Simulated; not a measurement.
**BaCeO3 (Pm-3m): following an unstable mode**

Which phase does BaCeO3 (Pm-3m) fall into along its unstable mode, and how much energy does it gain?

Program: an electronic-structure code. Level of theory: DFT PBEsol+U, scalar-relativistic, plane waves, PAW. Results are calculated unless marked as measured.

Most raw output is cut from this account.

The database entry behind the starting cell is an old determination (1934), so it need not match the best structure at ambient conditions.

### 1. The structure

The structure is cubic, space group Pm-3m (No. 221). Conventional cell: a = 4.428 Å, b = 4.428 Å, c = 4.428 Å, α = 90.00°, β = 90.00°, γ = 90.00°. Ba has 12 O at 3.13 Å nearest. Ce has 6 O at 2.21 Å nearest. Nearest to O lie 2 Ce at 2.21 Å and 4 Ba at 3.13 Å. Farther neighbours and most contacts between anions are not listed.

### 2. Response at finite wavevector

The cell comes from relaxations at this level that are not shown. Stability and thermal properties need the whole zone. Linear response on a 4×4×4 q mesh gives force constants as far as a supercell of that size would, and the tensors from the zone-centre run are typed in so that the long-range dipole term is interpolated apart.

The input, input.yaml:

```yaml
crystal:
  lattice:
    - [4.4276656135, 0.0, 0.0]
    - [0.0, 4.4276656135, 0.0]
    - [0.0, 0.0, 4.4276656135]
  atoms:
    - { symbol: Ba, position: [0.0, 0.0, 0.0] }
    - { symbol: Ce, position: [0.5, 0.5, 0.5] }
    - { symbol: O, position: [0.5, 0.5, 0.0] }
    - { symbol: O, position: [0.0, 0.5, 0.5] }
    - { symbol: O, position: [0.5, 0.0, 0.5] }
kpoints:
  mp_grid: { grid: [4, 4, 4] }
hamiltonian:
  xc: pbesol
  hubbard: { sites: [{ species: Ce, l: f, u_eff: 5.0 }] }
scf:
  occupations: { method: fixed }
  convergence: { dr2_threshold: 1.0e-10 }
output:
  eigenvalues: true
phonons:
  method: dfpt
  qmesh: [4, 4, 4]
  temperatures: { t_max: 1000, t_step: 50 }
  qpath:
    path:
      - [[0.0, 0.0, 0.0], [0.0, 0.5, 0.0], [0.5, 0.5, 0.0], [0.0, 0.0, 0.0], [0.5, 0.5, 0.5], [0.0, 0.5, 0.0]]
      - [[0.5, 0.5, 0.5], [0.5, 0.5, 0.0]]
    npoints: 10
  non_analytic_term:
    high_frequency_dielectric_tensor: [[5.0217, 0.0, 0.0], [0.0, 5.0217, 0.0], [0.0, 0.0, 5.0217]]
    born_effective_charges:
      - { species: Ba, tensor: [[2.7389, 0.0, 0.0], [0.0, 2.7389, 0.0], [0.0, 0.0, 2.7389]] }
      - { species: Ce, tensor: [[5.6118, 0.0, 0.0], [0.0, 5.6118, 0.0], [0.0, 0.0, 5.6118]] }
      - { species: O, tensor: [[-1.6895, 0.0, 0.0], [0.0, -1.6895, 0.0], [0.0, 0.0, -4.9716]] }
      - { species: O, tensor: [[-4.9716, 0.0, 0.0], [0.0, -1.6895, 0.0], [0.0, 0.0, -1.6895]] }
      - { species: O, tensor: [[-1.6895, 0.0, 0.0], [0.0, -4.9716, 0.0], [0.0, 0.0, -1.6895]] }
    source: "zone-centre run at this cell"
```

Command:

```sh
$ dft run input.yaml --threads 8 --pin off --max-ram 14336MiB --backend cpu --events-out ev --progress --plain --runs-dir out
```

It took 2.4 min on 8 threads of AMD EPYC 7R43, shared host; peak memory 2 GiB; 16 min of CPU time.

A gap read on the k-mesh alone can miss the band edges.

This step gave:

```yaml
gap_on_the_k_mesh: 2.881 eV
volume_per_atom: 17.36 Å³
sum_rule_residual_before_enforcement: 6.92e-5 eV/Å²
lowest_frequency_on_the_path: -173.1 cm⁻¹
point_group: m-3m
highest_frequency_on_the_path_or_at_a_solved_wavevector: 748.8 cm⁻¹
highest_optical_mode_at_the_zone_centre_no_lo_to_term: 459.0 cm⁻¹
lowest_optical_zone_centre_mode: -90.85 cm⁻¹
lowest_mode_on_the_q_mesh_acoustic_modes_at_gamma_apart: -173.1 cm⁻¹
```

Frequencies (cm⁻¹) solved at each irreducible wavevector; negative means imaginary. Frequencies by wavevector, by row:

```tsv
q in reciprocal lattice units	star	mode 1	mode 2	mode 3	mode 4	mode 13	mode 14	mode 15
0 0 0	1	-90.8	-90.8	-90.8	0	459	459	459
0 0 0.25	6	-71.7	-71.7	25.2	25.2	458.1	458.1	653.3
0 0 -0.5	3	-44.1	-44.1	24.6	24.6	457.1	457.1	664.4
0 0.25 0.25	12	-110.6	-67.1	-49.3	43.9	442.9	457.2	679.9
0 0.25 -0.5	12	-123.1	-52.4	-49.4	-10.4	437.5	456.1	696
0 -0.5 -0.5	3	-160.2	-80	-80	40.8	426.9	454.9	718.2
0.25 0.25 0.25	8	-114.5	-104	-104	-17.6	440.6	440.6	701.9
0.25 0.25 -0.5	12	-133.6	-118.5	-101.7	-32.1	433	438.2	717.7
0.25 -0.5 -0.5	6	-166.7	-130.8	-130.8	-27.4	423.3	433.6	734.7
-0.5 -0.5 -0.5	1	-173.1	-173.1	-173.1	-31.9	419.7	419.7	748.8
```

Interpolated from a 4×4×4 q mesh, with the LO-TO term (at Γ the limit along the path; where Γ stands inside the path, tables give the limit on arrival). Phonon branches along the path, in cm⁻¹:

```tsv
point	branch 1	branch 2	branch 3	branch 4	branch 12	branch 13	branch 14	branch 15
Γ	-91	-91	0	0	229	459	459	644
halfway	-72	-72	25	25	270	458	458	653
X	-44	-44	25	25	307	457	457	664
halfway	-123	-52	-49	-10	303	438	456	696
M	-160	-80	-80	41	299	427	455	718
halfway	-111	-67	-49	44	282	443	457	680
Γ	-91	-91	0	0	229	459	459	644
halfway	-114	-104	-104	-18	282	441	441	702
R	-173	-173	-173	-32	265	420	420	749
halfway	-134	-118	-102	-32	294	433	438	718
X	-44	-44	25	25	307	457	457	664
jump to R	-173	-173	-173	-32	265	420	420	749
halfway	-167	-131	-131	-27	283	423	434	735
M	-160	-80	-80	41	299	427	455	718
```

Symmetry leaves 10 wavevectors to solve. The lowest mode among them, the acoustic zeros apart, lies at q = (-0.5, -0.5, -0.5) and is imaginary, 173.1i cm⁻¹, so the energy falls along it.

### 3. The mode frozen in, largest atomic shift 0 Å

The mode followed lies at q = (-0.5, -0.5, -0.5) with frequency 173.1i cm⁻¹ and is 3-fold degenerate, the softest among the wavevectors solved. At small amplitude the distorted cell has space group no. 74 by a symmetry search on the positions. The undistorted cell that holds it gives the zero of energy on the same k mesh.

System of this step: BaCeO3. The structure is cubic, space group Pm-3m (No. 221). Conventional cell: a = 4.428 Å, b = 4.428 Å, c = 4.428 Å, α = 90.00°, β = 90.00°, γ = 90.00°. Nearest to Ba lie 12 O at 3.13 Å. Nearest to Ce lie 6 O at 2.21 Å. O has 2 Ce at 2.21 Å and 4 Ba at 3.13 Å nearest. Farther neighbours and most contacts between anions are not listed.

The input, input.yaml:

```yaml
crystal:
  lattice:
    - [4.4276656135, 4.4276656135, 0.0]
    - [4.4276656135, 0.0, 4.4276656135]
    - [4.4276656135, 0.0, -4.4276656135]
  atoms:
    - { symbol: Ba, position: [0.0, 0.0, 0.0] }
    - { symbol: Ba, position: [0.0, 0.5, 0.5] }
    - { symbol: Ce, position: [0.5, 0.25, 0.75] }
    - { symbol: Ce, position: [0.5, 0.75, 0.25] }
    - { symbol: O, position: [0.5, 0.0, 0.0] }
    - { symbol: O, position: [0.5, 0.5, 0.5] }
    - { symbol: O, position: [0.5, 0.0, 0.5] }
    - { symbol: O, position: [0.5, 0.5, 0.0] }
    - { symbol: O, position: [0.0, 0.5, 0.0] }
    - { symbol: O, position: [0.0, 0.0, 0.5] }
kpoints:
  mp_grid: { grid: [4, 4, 4] }
hamiltonian:
  xc: pbesol
  hubbard: { sites: [{ species: Ce, l: f, u_eff: 5.0 }] }
scf:
  occupations: { method: gaussian, width: 0.02 }
output:
  forces: true
  stress: true
  eigenvalues: true
```

Wall time 2.9 s (8 threads); peak memory 0.8 GiB.

This step gave:

```
pressure                         : 0.01686 GPa
gap on the k-mesh                : 2.874 eV
energy from the undistorted cell : 0 meV/atom
```

At this level the gap is 2.87 eV on the k-mesh of the self-consistent run, which can miss the band edges.

### 4. The mode frozen in, largest atomic shift 0.6 Å

The atoms are moved along the unstable eigenvector, the largest shift by 0.6 Å, with the cell fixed.

input.yaml, the sections that differ from step 3:

```yaml
crystal:
  lattice:
    - [4.4276656135, 4.4276656135, 0.0]
    - [4.4276656135, 0.0, 4.4276656135]
    - [4.4276656135, 0.0, -4.4276656135]
  atoms:
    - { symbol: Ba, position: [0.0, 0.0, 0.0] }
    - { symbol: Ba, position: [0.0, 0.5, 0.5] }
    - { symbol: Ce, position: [0.5, 0.25, 0.75] }
    - { symbol: Ce, position: [0.5, 0.75, 0.25] }
    - { symbol: O, position: [0.5958211631, -0.0958211631, -0.0958211631] }
    - { symbol: O, position: [0.4041788369, 0.5958211631, 0.5958211631] }
    - { symbol: O, position: [0.5, 0.0479105815, 0.4520894185] }
    - { symbol: O, position: [0.5, 0.4520894185, 0.0479105815] }
    - { symbol: O, position: [0.0, 0.4520894185, 0.0479105815] }
    - { symbol: O, position: [0.0, 0.0479105815, 0.4520894185] }
# kpoints, hamiltonian, scf, output: as in step 3
```

Run time: 4.6 s. Hardware: 8 threads; peak memory 0.99 GiB; 31 s of CPU time.

Numbers from this step:

| Property | Result |
| --- | --- |
| pressure | -3.362 GPa |
| gap on the k-mesh | 2.641 eV |
| energy from the undistorted cell | -51.23 meV/atom |

The energy, extrapolated to zero smearing, is -51.23 meV/atom against the undistorted cell.

The run ends at a pressure of -3.36 GPa, with forces up to 0.50 eV/Å.

### 5. Energy along the mode, all amplitudes (two of the runs are shown above)

An imaginary frequency means negative curvature, so the energy should fall and then rise again as anharmonic terms take over.

Numbers from this step:

```yaml
depth_at_the_lowest_point_sampled: 51.23 meV/atom
largest_atomic_shift_at_that_point: 0.6 Å
```

Table of energy from the parent by largest atomic shift:

```tsv
largest atomic shift (Å)	energy from the parent (meV/atom)
0.000	0
0.040	-0.565
0.080	-2.24
0.140	-6.69
0.220	-15.6
0.320	-29.7
0.450	-46.7
0.600	-51.2
```

Displacement at unit largest shift by atom:

```tsv
atom	x (Å)	y (Å)	z (Å)	size
Ba1	0.000	0.000	0.000	0.000
Ba2	0.000	0.000	0.000	0.000
Ce3	0.000	0.000	0.000	0.000
Ce4	0.000	0.000	0.000	0.000
O5	-0.707	0.707	0.000	1.000
O6	0.707	-0.707	0.000	1.000
O7	0.000	0.000	0.707	0.707
O8	0.000	0.000	-0.707	0.707
O9	0.000	0.000	-0.707	0.707
O10	0.000	0.000	0.707	0.707
```

The lowest of the steps tried is the last one, at 0.6 Å, 51.2 meV/atom below the parent; the bottom of the well need not coincide with a step.

### 6. Relaxing from the distorted cell

Starting from the lowest point found, all atoms and the cell are let go, so that strain and other modes of the same symmetry can join in.

Changes to input.yaml since step 4:

```diff
@@ -22,3 +22,3 @@
 scf:
-  occupations: { method: gaussian, width: 0.02 }
+  occupations: { method: fixed }
 output:
@@ -27 +27,10 @@
   eigenvalues: true
+  write_density: true
+  write_potential: true
+  elf: true
+  volumetric_format: npy
+relax:
+  adjacent_minimum: "off"
+  f_tol: 0.002
+  max_steps: 120
+  cell: { stress_tol: 0.03 }
```

Run time: 19 s. Hardware: 8 threads; peak memory 1 GiB; 2.2 min of CPU time.

The steps of the relaxation:

```tsv
step	energy less that of the first step (eV)	largest force component (eV/Å)	pressure (GPa)	volume (Å³)
1	0.0000	0.3511	-3.36	173.60
2	0.0894	0.6905	5.84	162.32
3	-0.1198	0.1540	0.34	168.16
4	-0.1220	0.0945	0.34	168.35
5	-0.1270	0.0136	0.06	168.55
6	-0.1279	0.0044	-0.09	168.82
7	-0.1283	0.0003	0.00	168.69
8*	-0.1164	0.0006	-0.12	168.69
9	-0.1170	0.0006	0.00	168.52
10*	-0.1166	0.0006	-0.01	168.52
```

Relaxation steps marked * repeat the geometry before them on a plane-wave basis chosen anew for their cell, so energy and pressure can jump there. Relaxation step 2 was tried and not accepted.

The run keeps the 8 symmetry operations that it works with, so distortions that break them were not tested.

```tsv
conventional cell, symmetrised	before	after	change
a (Å)	6.262	6.188	-1.2 %
b (Å)	8.855	8.720	-1.5 %
c (Å)	6.262	6.246	-0.2 %
volume (Å³/atom)	17.36	16.85	-2.9 %
```

The atoms that moved most (Å, as changes of fractional coordinates times the final cell):

```tsv
atom	dx	dy	dz	length
Ba1	0.054	-0.054	0.000	0.076
Ba2	-0.054	0.054	0.000	0.076
O5	0.025	-0.025	0.000	0.035
O6	-0.025	0.025	0.000	0.035
O7	0.000	0.000	0.032	0.032
O10	0.000	0.000	0.032	0.032
O9	0.000	0.000	-0.032	0.032
O8	0.000	0.000	-0.032	0.032
```

Numbers from this step:

```yaml
pressure: -0.005774 GPa
gap_on_the_k_mesh: 2.767 eV
volume_per_atom: 16.85 Å³
```

Electrostatic potential energy in the bc plane of the conventional cell at fractional x = 0.000, with atoms of Ba and Ce and O within 0.2 Å of it. With pseudopotentials it is smooth inside the atoms' cores, unlike the true potential.

Ten even steps from '_' (-47 eV) to '@' (14 eV), each cell a mean:
```
@@@@%%**--::::::==##@@@@@@@@%%**--::::--++%%@@@@
@@@@@@##==----==**%%@@@@@@@@@@%%++==--==##%%@@@@
@@@@@@%%##++++**%%@@@@@@@@@@@@@@%%######%%@@@@@@
@@@@@@@@@@%%%%%%@@@@@@@@@@@@@@@@@@@@@@@@@@@@@@@@
@@@@@@@@@@@@@@@@@@@@@@@@@@@@@@@@@@@@@@@@@@@@@@@@
**##%%@@@@@@@@@@@@@@##****##%%@@%%++==##@@@@##**
::--**%%@@@@@@@@@@##++::::--**%%**::__==%%##++::
__..==%%@@@@@@@@@@**::____..==%%##--::++%%**::__
____==##%%++==##%%**..______==##@@####%%%%**..__
__..++%%**::__==%%##--____::++%%@@@@@@@@@@##--__
==++##@@##--::++@@%%**====++##@@@@@@@@@@@@%%**==
##%%@@@@@@##**%%@@@@%%%%##%%@@@@@@@@@@@@@@@@%%%%
@@@@@@@@@@@@@@@@@@@@@@@@@@@@@@@@@@@@@@@@@@@@@@@@
@@@@@@@@@@%%%%%%@@@@@@@@@@@@@@@@%%####%%%%@@@@@@
@@@@@@%%##++++**%%@@@@@@@@@@@@%%**====++##@@@@@@
@@@@@@##==------**%%@@@@@@@@@@**==::::--++%%@@@@
@@@@%%**--::::::==##@@@@@@@@%%**--::::::==##@@@@
```
Columns run along b (8.7 Å; values clipped at the 3rd and 97th percentile), rows up along c (6.2 Å), edges of the conventional cell, whose origin can differ from the input's. Atoms in or near the plane, at fractional coordinates: Ba at (0.75, 0.01), Ba at (0.25, 0.99), Ce at (0.50, 0.50), Ce at (0.00, 0.50), O at (0.25, 0.41), O at (0.75, 0.59).

ELF in the bc plane of the conventional cell at fractional x = 0.000, with atoms of Ba and Ce and O within 0.2 Å of it. It is the smooth field of the valence electrons, not physical close to the nuclei.

Ten even steps from '_' (0.01) to '@' (0.87), each cell a mean:
```
____==@@%%::__++@@**..______==@@@@==::##@@##..__
____..**@@%%##@@%%==________::##@@@@%%@@%%==____
______--##@@@@@@++..__________::++******--..____
________::++**==..______________..::::..________
..____________________....____::++####**--____..
**==::____________..--**##++::--%%@@%%@@**::--**
@@@@**....--==::..==%%@@@@@@++==%%##++%%**--%%@@
==@@%%--==##%%**::**@@**==%%##==##%%##%%++++@@**
..%%%%--**@@%%%%==**@@==..%%%%--++%%@@##--**@@==
%%@@##==%%##++%%**==@@@@%%@@%%::::****==..++@@%%
@@%%====%%%%##%%**::**@@@@%%==..__..::..__::**%%
==::..--##@@@@%%++....----::________________..--
______..--====--::________________::::..________
________::----::..____________..==%%%%**::______
____..==##%%%%%%**::________..==@@@@@@@@##::____
____--%%@@##**@@@@**..______::%%@@++==##@@++____
____++@@%%::__++@@##::______==@@%%..__==@@##..__
```
Columns run along b (8.7 Å), rows up along c (6.2 Å), edges of the conventional cell, whose origin can differ from the input's. Atoms in or near the plane, at fractional coordinates: Ba at (0.75, 0.01), Ba at (0.25, 0.99), Ce at (0.50, 0.50), Ce at (0.00, 0.50), O at (0.25, 0.41), O at (0.75, 0.59).

Valence density in the bc plane of the conventional cell at fractional x = 0.000, with atoms of Ba and Ce and O within 0.2 Å of it. It is the smooth field of the valence electrons, not physical close to the nuclei.

Ten steps, logarithmic in the rise over the least value, from '_' (-3.2 e/Å³) to '@' (6.7 e/Å³), each cell a mean:
```
######%%%%%%##%%%%############%%%%%%%%%%%%######
########%%%%%%%%%%##############%%%%%%%%########
##########%%%%%%################################
################################################
####################################%%##########
%%####################%%%%######%%%%@@%%######%%
%%%%%%##############%%%%%%%%%%##%%@@@@@@%%##%%%%
##%%%%############%%%%%%##%%%%##%%@@@@%%%%%%%%%%
__%%%%##%%%%@@%%##%%%%**__%%%%####%%%%%%##%%%%**
%%%%%%##%%@@@@@@%%%%%%%%%%%%%%##############%%%%
%%%%####%%@@@@%%%%##%%%%%%%%################%%%%
##########%%%%%%################################
################################################
################################################
##########%%%%%%################%%%%%%%%########
########%%%%%%%%%%##############%%%%%%%%%%######
######%%%%%%##%%%%############%%%%####%%%%######
```
Columns run along b (8.7 Å), rows up along c (6.2 Å), edges of the conventional cell, whose origin can differ from the input's. Atoms in or near the plane, at fractional coordinates: Ba at (0.75, 0.01), Ba at (0.25, 0.99), Ce at (0.50, 0.50), Ce at (0.00, 0.50), O at (0.25, 0.41), O at (0.75, 0.59).

The distorted start has space group Imma; the relaxation ends in Imma.

### 7. The new phase in its own primitive cell

The relaxed structure is symmetrised, reduced to its primitive cell and relaxed tightly, as its phonons need.

The input, input.yaml:

```yaml
crystal:
  lattice:
    - [-3.09387562, 4.3599226323, 3.1231795946]
    - [3.09387562, -4.3599226323, 3.1231795946]
    - [3.09387562, 4.3599226323, -3.1231795946]
  atoms:
    - { symbol: Ba, position: [0.7622298844, 0.0122298844, 0.75] }
    - { symbol: Ba, position: [0.2377701156, 0.9877701156, 0.25] }
    - { symbol: Ce, position: [0.0, 0.5, 0.5] }
    - { symbol: Ce, position: [0.5, 0.5, 0.0] }
    - { symbol: O, position: [0.6597541679, 0.4097541679, 0.25] }
    - { symbol: O, position: [0.3402458321, 0.5902458321, 0.75] }
    - { symbol: O, position: [0.8016152687, 0.0, 0.3016152687] }
    - { symbol: O, position: [0.1983847313, 0.0, 0.6983847313] }
    - { symbol: O, position: [0.1983847313, 0.5, 0.1983847313] }
    - { symbol: O, position: [0.8016152687, 0.5, 0.8016152687] }
kpoints:
  mp_grid: { grid: [4, 4, 4] }
hamiltonian:
  xc: pbesol
  hubbard: { sites: [{ species: Ce, l: f, u_eff: 5.0 }] }
scf:
  occupations: { method: fixed }
output:
  forces: true
  stress: true
  eigenvalues: true
relax:
  adjacent_minimum: "off"
  f_tol: 0.001
  max_steps: 60
  cell: { stress_tol: 0.01 }
```

Elapsed: 7.4 s, on 8 threads; peak memory 1 GiB.

Little changed from the start: no atom moved by 0.005 Å and no cell edge by 0.1 %.

Numbers from this step:

```yaml
pressure: 8.68e-4 GPa
direct_gap_on_mesh: 2.767 eV
```

The largest force component left is 0.16 meV/Å and the pressure is 0.001 GPa, within the tolerances set. The cell now holds 16.85 Å³/atom.

(Part 1 of 2 ends here.)

[Logs are printed without paths, hosts, clocks, repeated set-up lines and the standing remarks that a program may print on its own settings, such as how far it seeks lower states.]

[Hosts, paths, dates, database ids (printed as entryN), source tags and the programs' standing remarks are cut or masked in the printed files.]
